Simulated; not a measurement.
# Lu_Ca in CaO (Fm-3m), charge +1, part 2 of 2

How does the lattice of CaO (Fm-3m) respond to Lu_Ca at charge +1, and which states lie at the filling edge? The model is a cell of 54 host atoms with 1 Ca taken out and 1 Lu put in.

Plane-wave PAW DFT, r2SCAN; relaxation and single points of a defect supercell at fixed charge in a uniform background.

So far: The starting structure; Geometry, r2SCAN.

## (3) Single point on the relaxed structure

Level of this step: plane-wave PAW DFT, r2SCAN; single point of a charged defect supercell on the structure relaxed with r2SCAN; PAW set soft_1.

The relaxed structure is kept and the sampling changed to a 2×2×2 shifted mesh. This run also reports how far each state near the gap is spread.

The sampling is now a 2×2×2 shifted mesh.

Input file qp1.point/input.yaml:

```yaml
crystal:
  checkpoint: "../qp1.relax.run"
  host: checkpoint
total_charge: 1
basis:
  ecutwfc: 500
  xc_grid: 2
hamiltonian:
  xc: r2scan
  pseudopotentials: { kind: paw, paw: { folder: soft_1 } }
kpoints:
  mp_grid: { grid: [2, 2, 2], shift: [0.5, 0.5, 0.5] }
scf:
  occupations: { method: fermi_dirac, width: 0.01 }
  max_iter: 80
output:
  forces: true
  eigenvalues: true
  charged_corrections:
    epsilon: 3.85
    static_epsilon: 16.67
    defect_position: [0.666667, 0.666667, 0.333333]
  eigenstates: { localisation: true }
  populations: true
  band_densities: [{ bands: [v1, v1] }, { bands: [c1, c1] }]
  write_density: true
  write_potential: true
  volumetric_format: npy
  elf: true
checkpoint:
  read: "../qp1.relax.run"
  write: "../qp1.point.run"
  compress: false
  write_wavefunctions: false
  write_every: 100000
```

On the command line:

```
> dft run input.yaml --threads 4 --pin off --max-ram 7536MiB --backend cpu --events-out ev --progress --plain --runs-dir out
```

Numbers of over 12 decimals in the logs are rounded to 6 here.

The log of the run:

```text
[...]
Warning: at least one further symmetry operation maps every atom of the structure, as the run holds it, onto an atom to within 2.67e-5 (fractional), and is not used: no operation is sought that the atoms, as the run holds them, miss by more than 2.00e-5, [...]
crystal.checkpoint: the structure is that of <dir>, a `relax` run, at its step 5: its result, under r2scan at a charge of 1 e; 54 atoms read, 0 with a starting moment; crystal.structure_sha256 for this input is
Lu: projections on atomic orbitals take those of the free atom [Kr 4d10] 4f14 5s2 5p6 5d1 6s2, of charge +0.00 (hamiltonian.pseudopotentials.projection_atoms); the dataset's partial waves leave at most 4.6e-5 of an orbital's norm unspanned inside its sphere
[...]
Crystal: 54 atoms, lattice volume = 744.345 Å³
Basis set: ecut = 500 eV, 18883 PW (Γ), exchange–correlation on 150×150×150 points (8 copies of the dense FFT grid, shifted against one another)
Bands: 277, of which v1, the nominal top of the filled ones, is band 223 counted from 1 (222 counted from 0)
Symmetry: 1 space group operations
[...]
k-points: 4 of 8 (time reversal used)
[...]
SCF iter   6: F=-77574.670520 eV  HF=-77574.670520 eV  |F-HF|=1.43e-8  |Δ(HF+E_count)|=   1.77e-7  Δρ=1.47e-6  dr2=1.13e-8  dr2_τ=2.48e-9  ethr=2.24e-11  ⟨swp⟩=19.2  Hψ=9283  notcnv=0
SCF 1 converged in 6 iterations: F = -77574.670520 eV  dr2 = 1.13e-8
[...]
SCF converged after 6 iterations
Free energy (F): -77574.670520 eV
[...]
Internal energy: -77574.670520 eV  (E = F + TS)
E sigma→0 (E₀):  -77574.670520 eV
Fermi energy:    9.840415 eV
[...]
--- Forces (eV/Å), atoms counted from 1 ---
  atom   1  Ca     0.00226054     0.00056383    -0.00172741
  atom   2  O      0.00406433     0.00234229    -0.00043928
  [... 6 atoms left out ...]
  atom   9  Ca     0.00279389    -0.00286150     0.00023581
  [... 3 atoms left out ...]
  atom  13  Ca     0.00319427    -0.00053013    -0.00234138
  [... 14 atoms left out ...]
  atom  28  O     -0.00100645    -0.00204371    -0.00847272
  [... 3 atoms left out ...]
  atom  32  O     -0.00084381    -0.00853115    -0.00150231
  [... 1 atom left out ...]
  atom  34  O      0.00944555     0.00179871     0.00238814
  [... 9 atoms left out ...]
  atom  44  O     -0.00750873    -0.00204917    -0.00159461
  atom  45  Ca     0.00543804     0.00094781     0.00480337
  atom  46  O      0.00272249     0.00811395     0.00214139
  [... 3 atoms left out ...]
  atom  50  O      0.00277084     0.00171816     0.00882264
  atom  51  Lu    -0.00066379    -0.00027171     0.00060142
  [... 3 atoms left out ...]
  max |Σ_I F_I| component: 5.55e-2 eV/Å
--- Charged-cell corrections in eV (Makov–Payne, q = +1.000 e, ε = 3.850 of the electrons, 16.670 with the ions) ---
[...]
E_corr1          = +0.595995  (monopole, q²α_M/2εL)
  F Makov-Payne    = n/a  (the rows are of the electrons' constant alone; dft place-levels tells what screens the charge)
[...]
--- Band table (eV) ---
[...]
[... further k-points left out ...]
--- Löwdin populations: 54 sites ---
  site symbol       q [e]
     0     Ca      8.3349
     1      O      7.3634
  [... 6 atoms left out ...]
     8     Ca      8.3205
  [... 3 atoms left out ...]
    12     Ca      8.3205
  [... 14 atoms left out ...]
    27      O      7.1863
  [... 3 atoms left out ...]
    31      O      7.1864
  [... 1 atom left out ...]
    33      O      7.1863
  [... 9 atoms left out ...]
    43      O      7.1864
    44     Ca      8.3205
    45      O      7.1863
  [... 3 atoms left out ...]
    49      O      7.1863
    50     Lu     24.1954
  [... 3 atoms left out ...]
  spilling = 0.016890 (of n_electrons = 446.000000)
--- Band densities, each state counted as filled ---
  window                                       electrons  max residual (eV)  cut levels
  bands: [v1, v1]                               2.000000             2.3e-9           1
  bands: [c1, c1]                               2.000000             1.8e-5           1
```

Run time: 2.2 min. Hardware: 4 threads of Intel Xeon Platinum 8259CL at 2.50GHz (Skylake/Cascade Lake), shared host; peak memory 4.9 GiB; 7.7 min of CPU time.

Under r2SCAN at a 2×2×2 shifted mesh the largest force component on this structure is 0.01 eV/Å.

From eigenstates.tsv, first k-point; energies on the run's zero. The participation number counts the atoms that a state is spread over, of 54; bands count from 0.

```
spin  band  energy (eV)  occupation  participation  largest share on  share
both   217        7.314        2.00           22.1               O26   0.09
both   218        7.314        2.00           22.1               O26   0.09
both   219        7.319        2.00           19.7                O8   0.07
both   220        7.455        2.00           29.2               O26   0.05
both   221        7.602        2.00           28.9                O8   0.05
both   222        7.602        2.00           28.9               O30   0.05
both   223       12.316        0.00           45.0              Lu51   0.04
both   224       12.316        0.00           45.0              Lu51   0.04
both   225       12.346        0.00           45.2              Lu51   0.04
both   226       12.804        0.00           45.0               Ca3   0.03
both   227       12.829        0.00           45.0               Ca5   0.03
```

Under r2SCAN at the first k-point of a 2×2×2 shifted mesh, the highest filled state is spread over 29 of 54 atoms, and the lowest empty one, 4.71 eV above it, is spread over 45 of 54 atoms.

Valence electrons by atom (Löwdin), nearest atoms first, with the excess over far atoms of the same element, which can also hold differences between inequivalent host sites (the log counts sites from 0):

```
atom  distance from the centre (Å)  electrons  excess
Lu51                          0.01     24.195       -
 O44                          2.27      7.186  -0.177
 O46                          2.28      7.186  -0.177
 O28                          2.28      7.186  -0.177
 O50                          2.28      7.186  -0.177
 O32                          2.28      7.186  -0.177
 O34                          2.28      7.186  -0.177
 Ca9                          3.40      8.320  -0.015
```

Smooth density of the highest filled band in the ac plane at fractional y = 0.667, through the centre, with atoms of Ca and Lu within 0.45 Å of it.

Ten steps, logarithmic in the rise over the least value, from '0' (0.01 × 1e-2 Å⁻³) to '9' (9.93 × 1e-2 Å⁻³), each cell a mean:
```
11000000011100000000110000000
00000010001100000000000011100
00000011000000001000000001110
00000000000000000000000000110
00110000000111000000000000000
00011000000011100000001100000
00000000110001100010000000011
11000000111000000011000000011
11100000001000000000110000000
01000111000000000000000011100
00000111100000000000000001110
00000001100000000000000000110
00000000000000000000000000000
00010000000000000010000000000
00000000110000000366300000011
00000000010000000489830000001
11000000001100000058851000000
01000000000000000003420000000
00000010000000000000000000000
00000000000000000000000000000
01110000000111000000000000000
00111000000011100000000000000
00001000110001100010000000000
10000000111000000011000000001
```
Columns run along a (10.2 Å), rows up along c (10.2 Å). Atoms in or near the plane, at fractional coordinates: Ca at (0.00, 0.00), Ca at (0.00, 0.33), Ca at (0.00, 0.67), Ca at (0.33, 0.00), Ca at (0.33, 0.33), Ca at (0.33, 0.67), Ca at (0.67, 0.00), Lu at (0.67, 0.33), Ca at (0.67, 0.67).

Smooth density of the lowest empty band in the ac plane at fractional y = 0.667, through the centre, with atoms of Ca and Lu within 0.45 Å of it.

Ten steps, logarithmic in the rise over the least value, from '_' (0.17 × 1e-2 Å⁻³) to '@' (1.04 × 1e-2 Å⁻³), each cell a mean:
```
@@@@%%**==--==**%%@@@@@@%%**====++##@@@@@@@@%%**++++**%%@@
%%@@%%##++======**%%%%%%%%**======**##%%%%%%%%****++**##%%
****##**++========++**##**++======++****##****++++++++++++
====++++++++====--====++++==----==++++++++++==--==++++++==
==--======++++**++++++++++++++====++****++++==----==++**++
##++======++**%%%%####**++++++**####%%%%##++======++##%%%%
%%##++==--==**%%@@@@@@%%**++++**%%@@@@@@%%##++====++%%@@@@
@@@@%%++====++%%@@@@@@@@##++==++**@@@@@@@@%%**====++##@@@@
@@@@%%##++++++##@@@@@@@@%%++----==##@@@@@@@@%%**====**%%@@
%%%%%%##++++++**##%%@@@@%%**==--==++##@@@@%%%%**++++++**##
******++++++++++++++******++++++++++++******++++++++++++++
========--==++++++==----==++++++******++==--::::==++++++==
========----++****++----==++****##%%%%##**==::__::==******
##++++======++##%%%%**====++**##%%@@@@@@%%**==::..==##%%%%
@@%%**++++++**%%@@@@@@%%**++**%%@@@@@@@@@@%%**++--++##@@@@
@@@@%%**++++**%%@@@@@@@@%%++**##@@@@@@@@@@@@%%##++++%%@@@@
@@@@%%##++++**##@@@@@@@@%%**==++##%%%%@@@@@@@@%%**++**%%@@
@@@@%%**++++++++**%%@@@@##++----++##%%@@@@@@@@%%##**++**##
**####**==========++######++::..--++**%%@@@@%%##**++======
==++**++==--==========++**++--....--==**######**++++==----
==++++++++====++++++====++++++======++++++****++++++++++==
##****++++++**##%%##**++++++++****##%%%%**++======++##%%%%
@@%%##++++++**%%@@@@%%##++==++**%%@@@@@@@@**==----++%%@@@@
@@@@%%**====**%%@@@@@@%%##++==++##@@@@@@@@%%**==--==##@@@@
```
Columns run along a (10.2 Å), rows up along c (10.2 Å). Atoms in or near the plane, at fractional coordinates: Ca at (0.00, 0.00), Ca at (0.00, 0.33), Ca at (0.00, 0.67), Ca at (0.33, 0.00), Ca at (0.33, 0.33), Ca at (0.33, 0.67), Ca at (0.67, 0.00), Lu at (0.67, 0.33), Ca at (0.67, 0.67).

Valence density in the ac plane at fractional y = 0.667, through the centre, with atoms of Ca and Lu within 0.45 Å of it. It is the smooth field of the valence electrons, not physical close to the nuclei.

Ten steps, logarithmic in the rise over the least value, from '0' (0 e/Å³) to '9' (40 e/Å³), each cell a mean:
```
55310001355520000245542000024
34310000123320000013431000002
01100000000100000000110000000
00000000000000000000000000000
00000000000000000000000000000
10000001221000001222000000122
42000013454200001354310000245
65200002565410001356531000245
55310001355520000145542000024
34310000123320000013331000002
01100000000100000000110000000
00000000000000000000000000000
00000000000000000000000000000
10000001221000001332100000122
42000013454100002577510000245
65200002565410001589841000145
55310001355520000268863000024
34310000123320000024542000002
01100000001100000000111000000
00000000000000000000000000000
00000000000000000000000000000
10000001221000000221000000122
42000013454200001344310000245
65200002565410001356531000145
```
Columns run along a (10.2 Å), rows up along c (10.2 Å). Atoms in or near the plane, at fractional coordinates: Ca at (0.00, 0.00), Ca at (0.00, 0.33), Ca at (0.00, 0.67), Ca at (0.33, 0.00), Ca at (0.33, 0.33), Ca at (0.33, 0.67), Ca at (0.67, 0.00), Lu at (0.67, 0.33), Ca at (0.67, 0.67).

From the caveats of place-levels on the r2SCAN run of this state at a 2×2×2 shifted mesh, each cut to its opening words:

- charge +1: how wide its charge is, is not read beside other atoms or cores, and a band state would take no correction
- charge +1: its alignment with the host at atomic sites is doubtful: the cell is too small to show whether the defect's potential has decayed: take a larger one

## (4) Results

* charge: +1
* total moment: none, the run has no spin polarisation
* energy gained in the first finished relaxation of this state as set up: 1.11 eV, from the randomly displaced start
* largest displacement from the ideal sites: 0.12 Å
* neighbours of Lu51: O 2.28, O 2.28, O 2.28, O 2.28, O 2.28, O 2.28 Å
* move of Lu51 off its site: 0.00 Å
* highest filled state at the first k-point: spread over 29 of 54 atoms
* lowest empty state at the first k-point: 4.71 eV above it, spread over 45 of 54 atoms

**Reading.** At charge +1 the cell relaxes by 1.11 eV from its start (a figure that depends in part on that start) in its first finished relaxation; after the last one (r2SCAN) atoms stand up to 0.12 Å from the ideal sites; at the first k-point the highest filled state is spread over 29 of 54 atoms and the lowest empty one lies 4.71 eV above it. place-levels (r2SCAN) holds charge +1 at 0 μB, and puts (+1/0) at 4.23 eV (with band filling) above the valence top, with a gap of 4.20 eV. The energy fell by 1.114 eV from the randomly displaced start; against the sites as typed, O34 ends farthest off, by 0.12 Å, once the mean shift is taken out. Against a neutral run at the same places, place-levels reads the difference in charge as wide (4.01 Å where it is widest against the cell, wide from 1.44 Å); the carrier so read can be that of either run. Limits: r2SCAN makes the gap too small and tends to spread out bound carriers; spin–orbit coupling, which can matter with heavy atoms, is left out.

[Logs are printed without paths, hosts, clocks, repeated set-up lines and the standing remarks that a program may print on its own settings, such as how far it seeks lower states.]

[Hosts, paths, dates, database ids (printed as entryN), source tags and the programs' standing remarks are cut or masked in the printed files.]

[A defect's name tells the site on which it was built; relaxed atoms can leave that site.]

[For some hosts the program warned that the k-mesh of the response run may be too coarse for force constants and the static dielectric constant; such warnings are not shown here.]
